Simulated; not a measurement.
The compound is LiMoO2 (R-3m).

```xyz
4
Lattice="-4.3942 -2.4360 2.4360 -2.4360 -4.3942 2.4360 -2.4360 -2.4360 4.3942" Properties=species:S:1:pos:R:3 pbc="T T T"
Li   -4.6331   -4.6331    4.6331
Mo    0.0000    0.0000    0.0000
O    -2.2831   -2.2831    2.2831
O    -6.9831   -6.9831    6.9831
```

The cell and positions are those that the Materials Project relaxed with its own functionals (PBE, PBE+U or r2SCAN), kept fixed. The program's search for lower electronic states was switched off, so nothing shows that the state found is the lowest. PAW set soft_2, made with PBE.

A constrained-RPA run (non-magnetic LDA; Mo t2g, bands v2 to c1, 8×8×8 mesh, medium accuracy) builds 3 functions on bands 6.0 eV wide, with 3.0 electrons in the window. The bare on-site interaction is 11.4 eV and the bare J 0.40 eV.

Estimate U, U′ and J.

On the Mo t2g shell, U = 3.05 eV (27 % of the bare value), U′ = 2.43 eV, J = 0.28 eV.

The parent state is non-magnetic and the interaction static (zero frequency); U depends on the window and the orbitals, so it belongs to this model alone.

Run time: 19 min on 4 threads of Arm Neoverse V2, shared host (SCF and constrained RPA, LDA, LiMoO2, 4 atoms, k-mesh 10×10×10, cutoff 420 eV, screening k-mesh 8×8×8).

[Paths, hosts, dates, memory and timing lines, banners, echoed tables and standing remarks are left out of the program output.]

[Logs are printed without paths, hosts, clocks, repeated set-up lines and the standing remarks that a program may print on its own settings, such as how far it seeks lower states.]

[Runs of the session that timed out or met a known fault of the program may be left out.]

[Hosts, paths, dates, database ids (printed as entryN), source tags and the programs' standing remarks are cut or masked in the printed files.]
